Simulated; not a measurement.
# Sr_Al in Al2O3 (R-3c), charge +1, part 2 of 2

One charge state (+1) of a substitutional impurity in Al2O3 (R-3c), run in a cell of 80 host atoms with 1 Al taken out and 1 Sr put in.

Plane-wave PAW DFT, PBEsol; relaxation and single points of a defect supercell at fixed charge in a uniform background.

So far: Set-up; Relaxation, PBEsol.

## (2) Relaxation, PBEsol (continued)

Level of this step: plane-wave PAW DFT, PBEsol; relaxation of all atoms of a defect supercell at fixed charge in a uniform background; PAW set soft_1.

The steps of the relaxation:

| step | energy less that of the first step (eV) | largest force component (eV/Å) |
| --- | --- | --- |
| 1 | 0.0000 | 6.9285 |
| 2 | -5.9334 | 2.8364 |
| 3 | -7.8091 | 2.9770 |
| 4 | -8.4920 | 0.8090 |
| 5 | -8.5802 | 0.2864 |
| 6 | -8.5983 | 0.0409 |
| 7 | -8.5989 | 0.0103 |

The atoms that moved most (Å, from the sites as typed, ahead of the random displacement, the mean shift of all atoms taken out):

| atom | dx | dy | dz | length |
| --- | --- | --- | --- | --- |
| O49 | 0.454 | -0.014 | 0.027 | 0.455 |
| O26 | -0.216 | 0.399 | 0.026 | 0.455 |
| O20 | -0.237 | -0.384 | 0.027 | 0.453 |
| Sr2 | 0.001 | 0.002 | 0.452 | 0.452 |
| O47 | -0.009 | 0.097 | -0.081 | 0.127 |
| O25 | -0.079 | -0.056 | -0.080 | 0.126 |
| O18 | 0.088 | -0.041 | -0.080 | 0.126 |
| O80 | 0.089 | -0.051 | -0.050 | 0.114 |

The largest force component ends at 0.0103 eV/Å, within the tolerance of 0.02 eV/Å. The energy fell by 8.60 eV, counted from the randomly displaced start.

Neighbours of Sr2 at the end:

| atom | distance (Å) |
| --- | --- |
| O26 | 2.154 |
| O49 | 2.154 |
| O20 | 2.155 |
| O47 | 2.415 |
| O18 | 2.415 |
| O25 | 2.416 |
| O65 | 2.941 |
| O57 | 2.943 |
| O38 | 2.943 |
| Al63 | 2.983 |
| Al53 | 2.984 |
| Al33 | 2.985 |

## (3) Levels and charges at this geometry

Defect states can disperse in a cell of this size, so the energy is taken again at a 2×2×2 shifted mesh, on the relaxed structure. This run also reports how far each state near the gap is spread.

The sampling is now a 2×2×2 shifted mesh.

Input file qp1.point/input.yaml:

```yaml
crystal:
  checkpoint: "../qp1.relax.run"
  host: checkpoint
total_charge: 1
basis:
  ecutwfc: 420
  xc_grid: 2
hamiltonian:
  xc: pbesol
  pseudopotentials: { kind: paw, paw: { folder: soft_1 }, xc_functional: pbe }
kpoints:
  mp_grid: { grid: [2, 2, 2], shift: [0.5, 0.5, 0.5] }
scf:
  occupations: { method: fermi_dirac, width: 0.01 }
  max_iter: 100
output:
  forces: true
  eigenvalues: true
  charged_corrections:
    epsilon: [3.29, 3.29, 3.26]
    static_epsilon: [9.66, 9.66, 11.75]
    defect_position: [0.426023, 0.426023, 0.426023]
  eigenstates: { localisation: true }
  populations: true
  band_densities: [{ bands: [v1, v1] }, { bands: [c1, c1] }]
  write_density: true
  write_potential: true
  volumetric_format: npy
checkpoint:
  read: "../qp1.relax.run"
  write: "../qp1.point.run"
  compress: false
  write_wavefunctions: false
  write_every: 100000
```

Run with:

```bash
dft run input.yaml --threads 4 --pin off --max-ram 7536MiB --backend cpu --events-out ev --progress --plain --runs-dir out
```

Numbers of over 12 decimals in the logs are rounded to 6 here.

Log:

```text
[...]
crystal.checkpoint: the structure is that of <dir>, a `relax` run, at its step 7: its result, under pbesol at a charge of 1 e; 80 atoms read, 0 with a starting moment; crystal.structure_sha256 for this input is
[...]
Crystal: 80 atoms, lattice volume = 684.717 Å³
Basis set: ecut = 420 eV, 13355 PW (Γ), exchange–correlation on 144×144×144 points (8 copies of the dense FFT grid, shifted against one another)
Bands: 275, of which v1, the nominal top of the filled ones, is band 195 counted from 1 (194 counted from 0)
Symmetry: 1 space group operations
[...]
k-points: 4 of 8 (time reversal used)
[...]
Stability of the state it starts from, as read at its close in the unpolarized treatment: not read negative (Ritz values of 1 − χ₀K, real part plus size of imaginary part, from 1.2 to 1.2, by its mixing steps under no symmetry)
[...]
iter 1 solved again at ethr=8.87e-6 eV; its pass at ethr=3.10e-3 eV (dr2=3.46e-2 eV) is discarded
[...]
SCF iter   7: F=-46800.599599 eV  HF=-46800.599599 eV  |F-HF|=4.45e-8  |Δ(HF+E_count)|=   3.45e-8  Δρ=2.16e-6  dr2=5.06e-8  ethr=2.56e-11  ⟨swp⟩=14.5  Hψ=7963  notcnv=0
SCF 1 converged in 7 iterations: F = -46800.599599 eV  dr2 = 5.06e-8
[...]
SCF converged after 7 iterations
Free energy (F): -46800.599599 eV
[...]
Internal energy: -46800.589851 eV  (E = F + TS)
E sigma→0 (E₀):  -46800.594725 eV
Entropy (-TS):   -0.009749 eV (-0.122 meV/atom)
Fermi energy:    7.978502 eV
[...]
--- Forces (eV/Å), atoms counted from 1 ---
  atom   1  Al    -0.00003306    -0.00087889     0.05115397
  atom   2  Sr    -0.00118620    -0.00526319     0.04105388
  [... 15 atoms left out ...]
  atom  18  O     -0.01417119    -0.01228077    -0.00116561
  [... 1 atom left out ...]
  atom  20  O     -0.04558898     0.04111962    -0.04368080
  [... 4 atoms left out ...]
  atom  25  O     -0.00017935     0.02132486    -0.00092434
  atom  26  O      0.06479171     0.02349828    -0.03921103
  [... 20 atoms left out ...]
  atom  47  O      0.01885836    -0.00946898    -0.00016071
  [... 1 atom left out ...]
  atom  49  O     -0.01774539    -0.05840427    -0.03918840
  [... 3 atoms left out ...]
  atom  53  Al    -0.03067697     0.00125177    -0.01720363
  [... 9 atoms left out ...]
  atom  63  Al     0.01439003    -0.02944744    -0.01019138
  [... 17 atoms left out ...]
  max |Σ_I F_I| component: 1.48e-4 eV/Å
[...]
F Makov-Payne    = n/a  (the rows are of the electrons' constant alone; dft place-levels tells what screens the charge)
[...]
--- Band table (eV) ---
[...]
[... further k-points left out ...]
--- Löwdin populations: 80 sites ---
  site symbol       q [e]
     0     Al      1.7825
     1     Sr      7.9990
  [... 15 atoms left out ...]
    17      O      6.7914
  [... 1 atom left out ...]
    19      O      6.7656
  [... 4 atoms left out ...]
    24      O      6.7914
    25      O      6.7643
  [... 20 atoms left out ...]
    46      O      6.7918
  [... 1 atom left out ...]
    48      O      6.7640
  [... 3 atoms left out ...]
    52     Al      1.7741
  [... 9 atoms left out ...]
    62     Al      1.7741
  [... 17 atoms left out ...]
  spilling = 0.008199 (of n_electrons = 390.000000)
--- Band densities, each state counted as filled ---
  window                                       electrons  max residual (eV)  cut levels
  bands: [v1, v1]                               2.000000             4.6e-7           0
  bands: [c1, c1]                               2.000000             5.1e-6           0
```

Elapsed: 73 s, on 4 threads of Arm Neoverse V1, shared host; peak memory 3.6 GiB.

Under PBEsol at a 2×2×2 shifted mesh the largest force component on this structure is 0.09 eV/Å.

From eigenstates.tsv, first k-point; energies on the run's zero. The participation number counts the atoms that a state is spread over, of 80; bands count from 0.

| spin | band | energy (eV) | occupation | participation | largest share on | share |
| --- | --- | --- | --- | --- | --- | --- |
| both | 188 | 7.486 | 2.00 | 32.8 | O27 | 0.05 |
| both | 189 | 7.528 | 2.00 | 36.1 | O35 | 0.06 |
| both | 190 | 7.559 | 2.00 | 39.9 | O40 | 0.05 |
| both | 191 | 7.676 | 2.00 | 30.3 | O18 | 0.07 |
| both | 192 | 7.698 | 2.00 | 41.1 | O9 | 0.05 |
| both | 193 | 7.749 | 2.00 | 12.1 | O25 | 0.15 |
| both | 194 | 8.027 | 0.01 | 15.6 | O20 | 0.11 |
| both | 195 | 8.063 | 0.00 | 15.4 | O49 | 0.11 |
| both | 196 | 14.187 | 0.00 | 77.6 | O65 | 0.02 |
| both | 197 | 15.644 | 0.00 | 77.4 | O50 | 0.02 |
| both | 198 | 16.271 | 0.00 | 9.7 | Sr2 | 0.29 |

Valence electrons by atom (Löwdin), nearest atoms first, with the excess over far atoms of the same element, which can also hold differences between inequivalent host sites (the log counts sites from 0):

| atom | distance from the centre (Å) | electrons | excess |
| --- | --- | --- | --- |
| Sr2 | 0.45 | 7.999 | - |
| O47 | 2.09 | 6.792 | 0.025 |
| O25 | 2.09 | 6.791 | 0.025 |
| O18 | 2.09 | 6.791 | 0.025 |
| O26 | 2.28 | 6.764 | -0.002 |
| O49 | 2.29 | 6.764 | -0.002 |
| O20 | 2.29 | 6.766 | -0.001 |
| Al1 | 2.58 | 1.783 | 0.048 |

Valence density in the ac plane at fractional y = 0.426, through the centre, with atoms of Sr and O and Al within 0.45 Å of it. It is the smooth field of the valence electrons, not physical close to the nuclei.

Ten even steps from '0' (0.0 e/Å³) to '9' (4.3 e/Å³), each cell a mean:
```
00000000000000000000000000000
00000011100000000000011000000
00000001100000000000011100000
00000000000000000000001100000
00000000000000000000000000011
21000121000012210000000000123
84100267310014851000022100026
65200158620002684100136520003
12100013420000133100027951000
00000000110000000000002552000
00000000001210000000000111000
00000000002454100000000000000
00000000002555520000000000000
00000011000355541000111000000
00000011100024541000011100000
00000000000001211000001100000
00000000000000000000000000011
31000000000012210000000000023
84100012210013752000122100025
66200025741002695100137520002
12200014882000143200027951000
00000001353100001100002441000
00000000011100000000000111000
00000000000000000000000000000
```
Columns run along a (10.3 Å), rows up along c (10.3 Å). Atoms in or near the plane, at fractional coordinates: Sr at (0.44, 0.44), O at (0.03, 0.22), O at (0.28, 0.13), Al at (0.42, 0.93), O at (0.02, 0.72), O at (0.23, 0.67), Al at (0.93, 0.43), O at (0.53, 0.21), O at (0.77, 0.13), Al at (0.92, 0.93), O at (0.52, 0.71), O at (0.78, 0.62).

Electrostatic potential energy in the ac plane at fractional y = 0.426, through the centre, with atoms of Sr and O and Al within 0.45 Å of it. With pseudopotentials it is smooth inside the atoms' cores, unlike the true potential.

Ten even steps from '_' (-26 eV) to '@' (14 eV), each cell a mean:
```
%%@@@@@@@@@@@@@@%%**++%%%%++**@@@@@@@@@@@@@@%%##++##%%**++
**%%@@@@@@@@%%%%%%##++%%@@@@++##@@@@@@@@@@%%%%%%****@@@@**
++##@@@@@@%%%%##%%%%##++##%%++**%%@@@@@@%%%%##%%%%++**%%##
++##@@@@@@%%##****##%%##**++++**%%@@@@@@%%##**##%%%%**++++
##%%@@@@@@%%##**++**%%%%%%####%%%%@@@@@@%%**++++##%%%%%%##
**%%@@@@@@##********##%%%%++++%%@@@@@@@@@@##**++**%%%%**==
__==%%@@@@**..__==##%%%%%%--__::##@@@@@@@@##****##%%%%**..
....**%%@@%%--__..**%%@@@@##..__--%%@@@@@@==..::##%%@@@@++
##**##%%%%@@%%++--**%%@@@@@@%%++++%%%%%%@@**..__::%%@@@@@@
@@@@@@%%%%%%@@@@%%%%##%%%%@@@@@@@@%%%%%%@@@@**::::##@@@@@@
@@@@@@@@@@@@@@@@%%##++====##%%@@@@@@@@@@@@@@@@%%**##%%@@@@
@@@@@@@@@@@@@@@@%%##--____..==%%@@@@@@@@@@@@@@##++++++**%%
%%@@@@@@@@@@@@@@@@%%==________==%%@@@@@@@@@@@@%%++**%%##++
++%%@@@@@@@@%%%%@@@@##::______..**%%@@@@@@%%%%%%**++@@@@##
++##@@@@@@@@%%##%%%%%%##--______++##%%@@%%%%##%%%%****%%##
++##%%@@@@%%##****##%%%%%%**==++**%%%%%%%%##**##%%%%**++++
##%%@@@@@@@@##++++++##%%@@%%%%%%%%%%@@@@%%##++++##%%%%%%##
++%%@@@@@@@@%%##++++**%%%%##**%%@@@@@@@@@@%%**++**##%%##==
__--%%@@@@@@%%****####%%%%==__::##@@@@@@@@##**######%%##..
....++%%@@@@##::__==%%@@@@##..__::%%@@@@@@==__::##%%@@@@**
%%**##%%%%@@%%==____++@@@@@@##====##%%@@@@**..__::%%@@@@@@
@@@@@@%%%%%%@@%%++::++%%@@@@@@@@@@%%%%%%@@@@**----##@@@@@@
@@@@@@@@@@@@@@@@%%##**##%%@@@@@@@@@@@@@@@@@@%%%%**##%%@@@@
@@@@@@@@@@@@@@@@%%**++++++##@@@@@@@@@@@@@@@@%%##++++++**%%
```
Columns run along a (10.3 Å; values clipped at the 3rd and 97th percentile), rows up along c (10.3 Å). Atoms in or near the plane, at fractional coordinates: Sr at (0.44, 0.44), O at (0.03, 0.22), O at (0.28, 0.13), Al at (0.42, 0.93), O at (0.02, 0.72), O at (0.23, 0.67), Al at (0.93, 0.43), O at (0.53, 0.21), O at (0.77, 0.13), Al at (0.92, 0.93), O at (0.52, 0.71), O at (0.78, 0.62).

From the caveats of place-levels on the PBEsol run of this state at a 2×2×2 shifted mesh, each cut to its opening words:

- charge +1: it parts from the run at its places by a charge that spreads by about 2.3 Å along one vector (1.4 Å or more is wide), by its potential at epsilon [3.29, 3.29, [...]
- charge +1: its alignment with the host at atomic sites is doubtful: the mean over the far sites moves by -0.0870 eV from their farther parts to their nearer, more than [...]
- charge +1: its displacements don't fall off away from the defect: farther atoms stand 0.023 Å off the host's places

## (4) Outcome

```yaml
charge: +1
total_moment: none, the run has no spin polarisation
energy_over_the_lowest_state_of_this_charge_uncorrected: 0.10 eV
energy_gained_in_the_first_finished_relaxation_of_this_state_as_set_up: 8.60 eV, from the randomly displaced start
largest_displacement_from_the_ideal_sites: 0.46 Å
neighbours_of_sr2: O 2.15, O 2.15, O 2.15, O 2.41, O 2.42, O 2.42 Å
correction_by_place_levels_image_charge_and_alignment_pbesol: 0.40 eV
move_of_sr2_off_its_site: 0.45 Å
states_at_the_filling_edge: filled in part
```

**Reading.** At charge +1 the cell relaxes by 8.60 eV from its start (a figure that depends in part on that start) in its first finished relaxation; after the last one (PBEsol) atoms stand up to 0.46 Å from the ideal sites. place-levels (PBEsol) holds charge +1 at 2 μB (lowest) and 0 μB (0.10 eV over the lowest), and puts (+1/0) at 0.27 eV above the valence top, with a gap of 6.04 eV. Another run of this charge, with another spin or start, lies 0.10 eV lower under PBEsol at a 2×2×2 shifted mesh, a margin that sampling or further relaxation can turn. The energy fell by 8.599 eV from the randomly displaced start; against the sites as typed, O49 ends farthest off, by 0.46 Å, once the mean shift is taken out. Under PBEsol at a 2×2×2 shifted mesh, some levels at the filling edge are filled in part, under a smearing of 0.01 eV. What this leaves open: PBEsol makes the gap too small and tends to spread out bound carriers.

[Logs are printed without paths, hosts, clocks, repeated set-up lines and the standing remarks that a program may print on its own settings, such as how far it seeks lower states.]

[Hosts, paths, dates, database ids (printed as entryN), source tags and the programs' standing remarks are cut or masked in the printed files.]

[A defect's name tells the site on which it was built; relaxed atoms can leave that site.]

[For some hosts the program warned that the k-mesh of the response run may be too coarse for force constants and the static dielectric constant; such warnings are not shown here.]
